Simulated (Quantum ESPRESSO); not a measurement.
# SrO (Fm-3m): converging a phonon run, part 3 of 7

Which settings are enough for the phonons of SrO (Fm-3m)?

Quantum ESPRESSO 7.5; DFT LDA, scalar-relativistic, plane waves, GBRV ultrasoft pseudopotentials.

So far. Step 2 (A probe with smearing): A gap of 3.2 eV opens on this mesh, so the crystal is taken as an insulator; the start stands at -3.7 GPa. Step 4 (Ground state): The cell stands at 0.019 GPa, close enough for phonons. The relaxed cell has a = 5.066 Å (conventional setting).

The database entry behind the starting cell differs from later determinations by our own check (about 0.5 % short), so it need not match the best structure at ambient conditions.

### 12. Response at one wavevector, cutoff 36 Ry

It starts from a fresh copy of the ground state of step 11.

ph.in reads:

```
phonons
&inputph
   prefix = 'x'
   outdir = './tmp'
   fildyn = 's.dyn'
   tr2_ph = 1.0d-18
/
-1.000000000428 0.000000000000 0.000000000000
```

On the command line:

```
OMP_NUM_THREADS=1 mpirun -n 4 ph.x -nk 4 -in ph.in > ph.out
```

The log of the run:

```text
[banners, grids, parts of the stress and lines that vanish by symmetry left out]
[banner, memory and clock lines left out]
Program PHONON v.7.5

[...]
Exchange-correlation= PZ
                           (   1   1   0   0   0   0   0)
[...]
kinetic-energy cutoff     =      36.0000  Ry
     charge density cutoff     =     216.0000  Ry
     Exchange-correlation= PZ
                           (   1   1   0   0   0   0   0)
[...]
48 Sym. Ops., with inversion, found
[...]
number of k points=   118
[...]
End of band structure calculation
[...]
highest occupied, lowest unoccupied level (ev):     8.1425   11.2717
[...]
kinetic-energy cut-off    =      36.0000  Ry
     charge density cut-off    =     216.0000  Ry
     convergence threshold     =      1.0E-18
[...]
Exchange-correlation= PZ
                           (   1   1   0   0   0   0   0)
[...]
End of self-consistent calculation
     Convergence has been achieved
     Representation #   2 mode #   2
[...]
End of self-consistent calculation
     Convergence has been achieved
     Representation #   3 modes #   3   4
[...]
End of self-consistent calculation
     Convergence has been achieved
     Representation #   4 modes #   5   6
[...]
End of self-consistent calculation
     Convergence has been achieved
[...]
q = (   -1.000000000   0.000000000   0.000000000 )
[...]
freq (    1) =       3.775671 [THz] =     125.942812 [cm-1]
     freq (    2) =       3.775671 [THz] =     125.942812 [cm-1]
     freq (    3) =       5.941345 [THz] =     198.181951 [cm-1]
     freq (    4) =       7.329348 [THz] =     244.480727 [cm-1]
     freq (    5) =       7.329348 [THz] =     244.480727 [cm-1]
     freq (    6) =       9.356182 [THz] =     312.088628 [cm-1]
[...]
Mode symmetry, D_4h(4/mmm) point group:
     freq (   1-   2) =        125.9  [cm-1]   --> E_u  X_5' M_5'
     freq (   3-   3) =        198.2  [cm-1]   --> A_2u X_4' M_4'
     freq (   4-   5) =        244.5  [cm-1]   --> E_u  X_5' M_5'
     freq (   6-   6) =        312.1  [cm-1]   --> A_2u X_4' M_4'
```

Wall time 23 s (4 MPI ranks of Arm Neoverse V2, shared host).

The highest mode lies at 312.1 cm⁻¹, +3.0 from the run before, and the lowest at 125.9 cm⁻¹.

### 13. Response at one wavevector, cutoff 45 Ry

It starts from a fresh copy of the ground state of step 4.

ph.in is that of step 12.

The log of the run:

```text
[banners, grids, parts of the stress and lines that vanish by symmetry left out]
[banner, memory and clock lines left out]
Program PHONON v.7.5

[...]
Exchange-correlation= PZ
                           (   1   1   0   0   0   0   0)
[...]
kinetic-energy cutoff     =      45.0000  Ry
     charge density cutoff     =     270.0000  Ry
     Exchange-correlation= PZ
                           (   1   1   0   0   0   0   0)
[...]
48 Sym. Ops., with inversion, found
[...]
number of k points=   118
[...]
End of band structure calculation
[...]
highest occupied, lowest unoccupied level (ev):     8.1424   11.2713
[...]
kinetic-energy cut-off    =      45.0000  Ry
     charge density cut-off    =     270.0000  Ry
     convergence threshold     =      1.0E-18
[...]
Exchange-correlation= PZ
                           (   1   1   0   0   0   0   0)
[...]
End of self-consistent calculation
     Convergence has been achieved
     Representation #   2 mode #   2
[...]
End of self-consistent calculation
     Convergence has been achieved
     Representation #   3 modes #   3   4
[...]
End of self-consistent calculation
     Convergence has been achieved
     Representation #   4 modes #   5   6
[...]
End of self-consistent calculation
     Convergence has been achieved
[...]
q = (   -1.000000000   0.000000000   0.000000000 )
[...]
freq (    1) =       3.777489 [THz] =     126.003465 [cm-1]
     freq (    2) =       3.777489 [THz] =     126.003465 [cm-1]
     freq (    3) =       5.941103 [THz] =     198.173861 [cm-1]
     freq (    4) =       7.323754 [THz] =     244.294136 [cm-1]
     freq (    5) =       7.323754 [THz] =     244.294136 [cm-1]
     freq (    6) =       9.351569 [THz] =     311.934774 [cm-1]
[...]
Mode symmetry, D_4h(4/mmm) point group:
     freq (   1-   2) =        126.0  [cm-1]   --> E_u  X_5' M_5'
     freq (   3-   3) =        198.2  [cm-1]   --> A_2u X_4' M_4'
     freq (   4-   5) =        244.3  [cm-1]   --> E_u  X_5' M_5'
     freq (   6-   6) =        311.9  [cm-1]   --> A_2u X_4' M_4'
```

Run time: 41 s. Hardware: 4 MPI ranks.

The highest mode lies at 311.9 cm⁻¹, -0.2 from the run before, and the lowest at 126.0 cm⁻¹.

### 14. Self-consistent run for the response, cutoff 56 Ry

scf.in reads:

```
&control
   calculation = 'scf'
   prefix = 'x'
   outdir = './tmp'
   pseudo_dir = './pseudo'
   tprnfor = .true.
   tstress = .true.
/
&system
   ibrav = 2
   celldm(1) = 9.57258288
   nat = 2
   ntyp = 2
   ecutwfc = 56.0
   ecutrho = 336.0
   occupations = 'fixed'
   nbnd = 10
/
&electrons
   conv_thr = 1.0d-12
   mixing_beta = 0.7
   electron_maxstep = 100
/
ATOMIC_SPECIES
 Sr     87.6200  Sr.upf
 O      15.9990  O.upf
ATOMIC_POSITIONS crystal
 Sr     0.500000000   0.500000000   0.500000000
 O      0.000000000   0.000000000   0.000000000
K_POINTS automatic
 8 8 8 0 0 0
```

On the command line:

```
OMP_NUM_THREADS=1 mpirun -n 4 pw.x -nk 4 -in scf.in > scf.out
```

The log of the run:

```text
[banners, grids, parts of the stress and lines that vanish by symmetry left out]
[banner, memory and clock lines left out]
Program PWSCF v.7.5

[...]
kinetic-energy cutoff     =      56.0000  Ry
     charge density cutoff     =     336.0000  Ry
     scf convergence threshold =      1.0E-12
[...]
Exchange-correlation= SLA  PZ   NOGX NOGC
                           (   1   1   0   0   0   0   0)
[...]
48 Sym. Ops., with inversion, found
[...]
number of k points=    29
[...]
End of self-consistent calculation
[...]
highest occupied, lowest unoccupied level (ev):     8.1424   11.2708
!    total energy              =    -102.77562827 Ry
[...]
convergence has been achieved in  24 iterations
[...]
atom    1 type  1   force =     0.00000000    0.00000000   -0.00000000
     atom    2 type  2   force =    -0.00000000   -0.00000000    0.00000000
     Total force =     0.000000     Total SCF correction =     0.000000
[...]
total   stress  (Ry/bohr**3)                   (kbar)     P=       -0.17
[...]
XML data file, charge density, pseudopotentials, collected wavefunctions
```

It took 6.4 s on 4 MPI ranks; 25 s of CPU time.

### 15. Response at one wavevector, cutoff 56 Ry

It starts from a fresh copy of the ground state of step 14.

ph.in is that of step 13.

On the command line:

```
OMP_NUM_THREADS=1 mpirun -n 4 ph.x -nk 4 -in ph.in > ph.out
```

The log of the run:

```text
[banners, grids, parts of the stress and lines that vanish by symmetry left out]
[banner, memory and clock lines left out]
Program PHONON v.7.5

[...]
Exchange-correlation= PZ
                           (   1   1   0   0   0   0   0)
[...]
kinetic-energy cutoff     =      56.0000  Ry
     charge density cutoff     =     336.0000  Ry
     Exchange-correlation= PZ
                           (   1   1   0   0   0   0   0)
[...]
48 Sym. Ops., with inversion, found
[...]
number of k points=   118
[...]
End of band structure calculation
[...]
highest occupied, lowest unoccupied level (ev):     8.1424   11.2708
[...]
kinetic-energy cut-off    =      56.0000  Ry
     charge density cut-off    =     336.0000  Ry
     convergence threshold     =      1.0E-18
[...]
Exchange-correlation= PZ
                           (   1   1   0   0   0   0   0)
[...]
End of self-consistent calculation
     Convergence has been achieved
     Representation #   2 mode #   2
[...]
End of self-consistent calculation
     Convergence has been achieved
     Representation #   3 modes #   3   4
[...]
End of self-consistent calculation
     Convergence has been achieved
     Representation #   4 modes #   5   6
[...]
End of self-consistent calculation
     Convergence has been achieved
[...]
q = (   -1.000000000   0.000000000   0.000000000 )
[...]
freq (    1) =       3.773180 [THz] =     125.859753 [cm-1]
     freq (    2) =       3.773180 [THz] =     125.859753 [cm-1]
     freq (    3) =       5.936436 [THz] =     198.018180 [cm-1]
     freq (    4) =       7.315384 [THz] =     244.014948 [cm-1]
     freq (    5) =       7.315384 [THz] =     244.014948 [cm-1]
     freq (    6) =       9.348151 [THz] =     311.820752 [cm-1]
[...]
Mode symmetry, D_4h(4/mmm) point group:
     freq (   1-   2) =        125.9  [cm-1]   --> E_u  X_5' M_5'
     freq (   3-   3) =        198.0  [cm-1]   --> A_2u X_4' M_4'
     freq (   4-   5) =        244.0  [cm-1]   --> E_u  X_5' M_5'
     freq (   6-   6) =        311.8  [cm-1]   --> A_2u X_4' M_4'
```

Run time: 68 s. Hardware: 4 MPI ranks.

The highest mode lies at 311.8 cm⁻¹, -0.1 from the run before, and the lowest at 125.9 cm⁻¹.

### 16. The series together: ecutwfc

No sum rule. Series, by row:

| ecutwfc (Ry) | mode 1 (cm⁻¹) | mode 2 (cm⁻¹) | mode 3 (cm⁻¹) | mode 4 (cm⁻¹) | mode 5 (cm⁻¹) | mode 6 (cm⁻¹) | pressure (GPa) | CPU time (s) |
| --- | --- | --- | --- | --- | --- | --- | --- | --- |
| 16 | 124.6 | 124.6 | 190.3 | 246.4 | 246.4 | 336.7 | -121.5 | 45.2 |
| 22 | 124.6 | 124.6 | 199.2 | 236.6 | 236.6 | 291 | -36.81 | 77.1 |
| 29 | 125.6 | 125.6 | 197.8 | 241.3 | 241.3 | 309.1 | -6.29 | 96.3 |
| 36 | 125.9 | 125.9 | 198.2 | 244.5 | 244.5 | 312.1 | -0.45 | 103.6 |
| 45 | 126 | 126 | 198.2 | 244.3 | 244.3 | 311.9 | 0.02 | 182.6 |
| 56 | 125.9 | 125.9 | 198 | 244 | 244 | 311.8 | -0.02 | 295.9 |

Shifts of the modes along the series. Frequency less that of the tightest run against ecutwfc:

| ecutwfc (Ry) | mode 1 (cm⁻¹) | mode 3 (cm⁻¹) | mode 4 (cm⁻¹) | mode 6 (cm⁻¹) |
| --- | --- | --- | --- | --- |
| 16.0 | -1.23 | -7.67 | 2.4 | 24.8 |
| 22.0 | -1.3 | 1.19 | -7.41 | -20.8 |
| 29.0 | -0.26 | -0.24 | -2.68 | -2.74 |
| 36.0 | 0.08 | 0.16 | 0.47 | 0.27 |
| 45.0 | 0.14 | 0.15 | 0.28 | 0.11 |
| 56.0 | 0 | 0 | 0 | 0 |

The modes lie up to 24.8 cm⁻¹ from the reference run of the series, and 0.28 cm⁻¹ in the run next to it.

### 17. Ground state, k mesh 2×2×2

Edit scf.in of step 14 so:

```diff
@@ -13,4 +13,4 @@
    ntyp = 2
-   ecutwfc = 56.0
-   ecutrho = 336.0
+   ecutwfc = 45.0
+   ecutrho = 270.0
    occupations = 'fixed'
@@ -30,2 +30,2 @@
 K_POINTS automatic
- 8 8 8 0 0 0
+ 2 2 2 0 0 0
```

On the command line:

```
OMP_NUM_THREADS=1 mpirun -n 4 pw.x -nk 2 -in scf.in > scf.out
```

The log of the run:

```text
[banners, grids, parts of the stress and lines that vanish by symmetry left out]
[banner, memory and clock lines left out]
Program PWSCF v.7.5

[...]
kinetic-energy cutoff     =      45.0000  Ry
     charge density cutoff     =     270.0000  Ry
     scf convergence threshold =      1.0E-12
[...]
Exchange-correlation= SLA  PZ   NOGX NOGC
                           (   1   1   0   0   0   0   0)
[...]
48 Sym. Ops., with inversion, found
[...]
number of k points=     3
[...]
End of self-consistent calculation
[...]
highest occupied, lowest unoccupied level (ev):     8.3716   11.2603
!    total energy              =    -102.75967018 Ry
[...]
convergence has been achieved in  15 iterations
[...]
atom    1 type  1   force =     0.00000000    0.00000000    0.00000000
     atom    2 type  2   force =    -0.00000000   -0.00000000    0.00000000
     Total force =     0.000000     Total SCF correction =     0.000000
[...]
total   stress  (Ry/bohr**3)                   (kbar)     P=        4.29
[...]
XML data file, charge density, pseudopotentials, collected wavefunctions
```

Run time: 1.6 s. Hardware: 4 MPI ranks; 6 s of CPU time.

### 18. Response at one wavevector, k mesh 2×2×2

The response is a sum over the zone, so the k mesh is scanned at a fixed cell.

It starts from a fresh copy of the ground state of step 17.

ph.in is that of step 15.

On the command line:

```
OMP_NUM_THREADS=1 mpirun -n 4 ph.x -nk 2 -in ph.in > ph.out
```

The log of the run:

```text
[banners, grids, parts of the stress and lines that vanish by symmetry left out]
[banner, memory and clock lines left out]
Program PHONON v.7.5

[...]
Exchange-correlation= PZ
                           (   1   1   0   0   0   0   0)
[...]
kinetic-energy cutoff     =      45.0000  Ry
     charge density cutoff     =     270.0000  Ry
     Exchange-correlation= PZ
                           (   1   1   0   0   0   0   0)
[...]
48 Sym. Ops., with inversion, found
[...]
number of k points=     8
[...]
End of band structure calculation
[...]
highest occupied, lowest unoccupied level (ev):     8.3716   11.2603
[...]
kinetic-energy cut-off    =      45.0000  Ry
     charge density cut-off    =     270.0000  Ry
     convergence threshold     =      1.0E-18
[...]
Exchange-correlation= PZ
                           (   1   1   0   0   0   0   0)
[...]
End of self-consistent calculation
     Convergence has been achieved
     Representation #   2 mode #   2
[...]
End of self-consistent calculation
     Convergence has been achieved
     Representation #   3 modes #   3   4
[...]
End of self-consistent calculation
     Convergence has been achieved
     Representation #   4 modes #   5   6
[...]
End of self-consistent calculation
     Convergence has been achieved
[...]
q = (   -1.000000000   0.000000000   0.000000000 )
[...]
freq (    1) =      -5.232660 [THz] =    -174.542749 [cm-1]
     freq (    2) =      -5.232660 [THz] =    -174.542749 [cm-1]
     freq (    3) =       2.891031 [THz] =      96.434430 [cm-1]
     freq (    4) =       2.891031 [THz] =      96.434430 [cm-1]
     freq (    5) =       5.334456 [THz] =     177.938306 [cm-1]
     freq (    6) =       6.220056 [THz] =     207.478751 [cm-1]
[...]
Mode symmetry, D_4h(4/mmm) point group:
     freq (   1-   2) =       -174.5  [cm-1]   --> E_u  X_5' M_5'
     freq (   3-   4) =         96.4  [cm-1]   --> E_u  X_5' M_5'
     freq (   5-   5) =        177.9  [cm-1]   --> A_2u X_4' M_4'
     freq (   6-   6) =        207.5  [cm-1]   --> A_2u X_4' M_4'
```

The job ended after 6.8 s (4 MPI ranks; 27 s of CPU time).

### 19. Ground state, k mesh 3×3×3

Edit scf.in of step 17 so:

```diff
@@ -30,2 +30,2 @@
 K_POINTS automatic
- 2 2 2 0 0 0
+ 3 3 3 0 0 0
```

On the command line:

```
OMP_NUM_THREADS=1 mpirun -n 4 pw.x -nk 4 -in scf.in > scf.out
```

The log of the run:

```text
[banners, grids, parts of the stress and lines that vanish by symmetry left out]
[banner, memory and clock lines left out]
Program PWSCF v.7.5

[...]
kinetic-energy cutoff     =      45.0000  Ry
     charge density cutoff     =     270.0000  Ry
     scf convergence threshold =      1.0E-12
[...]
Exchange-correlation= SLA  PZ   NOGX NOGC
                           (   1   1   0   0   0   0   0)
[...]
48 Sym. Ops., with inversion, found
[...]
number of k points=     4
[...]
End of self-consistent calculation
[...]
highest occupied, lowest unoccupied level (ev):     8.1805   11.8034
!    total energy              =    -102.77301976 Ry
[...]
convergence has been achieved in  22 iterations
[...]
atom    1 type  1   force =     0.00000000    0.00000000    0.00000000
     atom    2 type  2   force =     0.00000000    0.00000000    0.00000000
     Total force =     0.000000     Total SCF correction =     0.000000
[...]
total   stress  (Ry/bohr**3)                   (kbar)     P=        2.10
[...]
XML data file, charge density, pseudopotentials, collected wavefunctions
```

The job ended after 2 s (4 MPI ranks).

### 20. Response at one wavevector, k mesh 3×3×3

It starts from a fresh copy of the ground state of step 19.

ph.in is that of step 18.

On the command line:

```
OMP_NUM_THREADS=1 mpirun -n 4 ph.x -nk 4 -in ph.in > ph.out
```

The log of the run:

```text
[banners, grids, parts of the stress and lines that vanish by symmetry left out]
[banner, memory and clock lines left out]
Program PHONON v.7.5

[...]
Exchange-correlation= PZ
                           (   1   1   0   0   0   0   0)
[...]
kinetic-energy cutoff     =      45.0000  Ry
     charge density cutoff     =     270.0000  Ry
     Exchange-correlation= PZ
                           (   1   1   0   0   0   0   0)
[...]
48 Sym. Ops., with inversion, found
[...]
number of k points=    12
[...]
End of band structure calculation
[...]
highest occupied, lowest unoccupied level (ev):     8.1805   11.8034
[...]
kinetic-energy cut-off    =      45.0000  Ry
     charge density cut-off    =     270.0000  Ry
     convergence threshold     =      1.0E-18
[...]
Exchange-correlation= PZ
                           (   1   1   0   0   0   0   0)
[...]
End of self-consistent calculation
     Convergence has been achieved
     Representation #   2 mode #   2
[...]
End of self-consistent calculation
     Convergence has been achieved
     Representation #   3 modes #   3   4
[...]
End of self-consistent calculation
     Convergence has been achieved
     Representation #   4 modes #   5   6
[...]
End of self-consistent calculation
     Convergence has been achieved
[...]
q = (   -1.000000000   0.000000000   0.000000000 )
[...]
freq (    1) =       3.890954 [THz] =     129.788247 [cm-1]
     freq (    2) =       3.890954 [THz] =     129.788247 [cm-1]
     freq (    3) =       6.053143 [THz] =     201.911125 [cm-1]
     freq (    4) =       6.812711 [THz] =     227.247577 [cm-1]
     freq (    5) =       6.812711 [THz] =     227.247577 [cm-1]
     freq (    6) =       9.331526 [THz] =     311.266188 [cm-1]
[...]
Mode symmetry, D_4h(4/mmm) point group:
     freq (   1-   2) =        129.8  [cm-1]   --> E_u  X_5' M_5'
     freq (   3-   3) =        201.9  [cm-1]   --> A_2u X_4' M_4'
     freq (   4-   5) =        227.2  [cm-1]   --> E_u  X_5' M_5'
     freq (   6-   6) =        311.3  [cm-1]   --> A_2u X_4' M_4'
```

Wall time 11 s (4 MPI ranks).

### 21. Ground state, k mesh 4×4×4

Edit scf.in of step 19 so:

```diff
@@ -30,2 +30,2 @@
 K_POINTS automatic
- 3 3 3 0 0 0
+ 4 4 4 0 0 0
```

On the command line:

```
OMP_NUM_THREADS=1 mpirun -n 4 pw.x -nk 4 -in scf.in > scf.out
```

The log of the run:

```text
[banners, grids, parts of the stress and lines that vanish by symmetry left out]
[banner, memory and clock lines left out]
Program PWSCF v.7.5

[...]
kinetic-energy cutoff     =      45.0000  Ry
     charge density cutoff     =     270.0000  Ry
     scf convergence threshold =      1.0E-12
[...]
Exchange-correlation= SLA  PZ   NOGX NOGC
                           (   1   1   0   0   0   0   0)
[...]
48 Sym. Ops., with inversion, found
[...]
number of k points=     8
[...]
End of self-consistent calculation
[...]
highest occupied, lowest unoccupied level (ev):     8.1499   11.2712
!    total energy              =    -102.77479486 Ry
[...]
convergence has been achieved in  17 iterations
[...]
atom    1 type  1   force =     0.00000000    0.00000000    0.00000000
     atom    2 type  2   force =     0.00000000    0.00000000    0.00000000
     Total force =     0.000000     Total SCF correction =     0.000000
[...]
total   stress  (Ry/bohr**3)                   (kbar)     P=        0.52
[...]
XML data file, charge density, pseudopotentials, collected wavefunctions
```

Run time: 2.1 s. Hardware: 4 MPI ranks.

### 22. Response at one wavevector, k mesh 4×4×4

It starts from a fresh copy of the ground state of step 21.

ph.in is that of step 20.

On the command line:

```
OMP_NUM_THREADS=1 mpirun -n 4 ph.x -nk 4 -in ph.in > ph.out
```

The log of the run:

```text
[banners, grids, parts of the stress and lines that vanish by symmetry left out]
[banner, memory and clock lines left out]
Program PHONON v.7.5

[...]
Exchange-correlation= PZ
                           (   1   1   0   0   0   0   0)
[...]
kinetic-energy cutoff     =      45.0000  Ry
     charge density cutoff     =     270.0000  Ry
     Exchange-correlation= PZ
                           (   1   1   0   0   0   0   0)
[...]
48 Sym. Ops., with inversion, found
[...]
number of k points=    26
[...]
End of band structure calculation
[...]
highest occupied, lowest unoccupied level (ev):     8.1499   11.2712
[...]
kinetic-energy cut-off    =      45.0000  Ry
     charge density cut-off    =     270.0000  Ry
     convergence threshold     =      1.0E-18
[...]
Exchange-correlation= PZ
                           (   1   1   0   0   0   0   0)
[...]
End of self-consistent calculation
     Convergence has been achieved
     Representation #   2 mode #   2
[...]
End of self-consistent calculation
     Convergence has been achieved
     Representation #   3 modes #   3   4
[...]
End of self-consistent calculation
     Convergence has been achieved
     Representation #   4 modes #   5   6
[...]
End of self-consistent calculation
     Convergence has been achieved
[...]
q = (   -1.000000000   0.000000000   0.000000000 )
[...]
freq (    1) =       3.748694 [THz] =     125.042957 [cm-1]
     freq (    2) =       3.748694 [THz] =     125.042957 [cm-1]
     freq (    3) =       5.931097 [THz] =     197.840099 [cm-1]
     freq (    4) =       7.183446 [THz] =     239.613981 [cm-1]
     freq (    5) =       7.183446 [THz] =     239.613981 [cm-1]
     freq (    6) =       9.301968 [THz] =     310.280246 [cm-1]
[...]
Mode symmetry, D_4h(4/mmm) point group:
     freq (   1-   2) =        125.0  [cm-1]   --> E_u  X_5' M_5'
     freq (   3-   3) =        197.8  [cm-1]   --> A_2u X_4' M_4'
     freq (   4-   5) =        239.6  [cm-1]   --> E_u  X_5' M_5'
     freq (   6-   6) =        310.3  [cm-1]   --> A_2u X_4' M_4'
```

Wall time 16 s (4 MPI ranks); 63 s of CPU time.

(Continued in part 4 of 7.)

[Host names and launcher messages were left out of these logs when they were recorded.]

[Logs are printed without paths, hosts, clocks, repeated set-up lines and the standing remarks that a program may print on its own settings, such as how far it seeks lower states.]

[Hosts, paths, dates, database ids (printed as entryN), source tags and the programs' standing remarks are cut or masked in the printed files.]
